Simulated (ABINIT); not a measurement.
Planning a run of ABINIT 10.8.3 on LiH2N (P-42_1m). The input:

```
acell 3*1.0 Angstrom
rprim 
  3.549629640000 0.000000000000 0.000000000000
  0.000000000000 3.549629640000 0.000000000000
  0.000000000000 0.000000000000 4.747717750000
ntypat 3
znucl 3 1 7
natom 8
typat 1 1 2 2 2 2 3 3
xred 
  0.500000000000 0.500000000000 0.000000000000
  0.000000000000 0.000000000000 0.000000000000
  0.155680380000 0.655680380000 0.640877360000
  0.344319620000 0.155680380000 0.359122640000
  0.844319620000 0.344319620000 0.640877360000
  0.655680380000 0.844319620000 0.359122640000
  0.000000000000 0.500000000000 0.780522380000
  0.500000000000 0.000000000000 0.219477620000
pp_dirpath "pseudos"
pseudos "Li.upf, H.upf, N.upf"
ecut 36
ngkpt 4 4 2
nshiftk 1
shiftk 0 0 0
kptopt 1
chksymbreak 0
istwfk *1
occopt 1
irdwfk 1
optdriver 3
nband 73
ecuteps 2.6
inclvkb 2
awtr 1
symchi 1
gwcalctyp 1
nfreqre 0
nfreqim 8
gwrpacorr 1
indata_prefix "in"
outdata_prefix "out"
tmpdata_prefix "tmp"
```

```sh
OMP_NUM_THREADS=1 mpirun -n 4 abinit run.abi > log
```

Q: How long will it take on 4 MPI ranks of Arm Neoverse V1, shared host, and how much memory?

It took 17 s; on shared hardware allow 8.5 s to 34 s. Peak host memory was 0.76 GiB.

[Paths, hosts, dates, memory and timing lines, banners, echoed tables and standing remarks are left out of the program output.]

[Logs are printed without paths, hosts, clocks, repeated set-up lines and the standing remarks that a program may print on its own settings, such as how far it seeks lower states.]

[Runs of the session that timed out or met a known fault of the program may be left out.]

[Hosts, paths, dates, database ids (printed as entryN), source tags and the programs' standing remarks are cut or masked in the printed files.]

[G0W0 gaps are taken among the corrected bands and points alone; a level outside them can change the order at an edge.]

[Where the unnamed code stands beside ABINIT at settings called matched, ABINIT's density can come from a denser mesh and the files from another edition; pairs whose starting gaps differed by over 0.03 eV were left out, so agreement reads better than it is.]
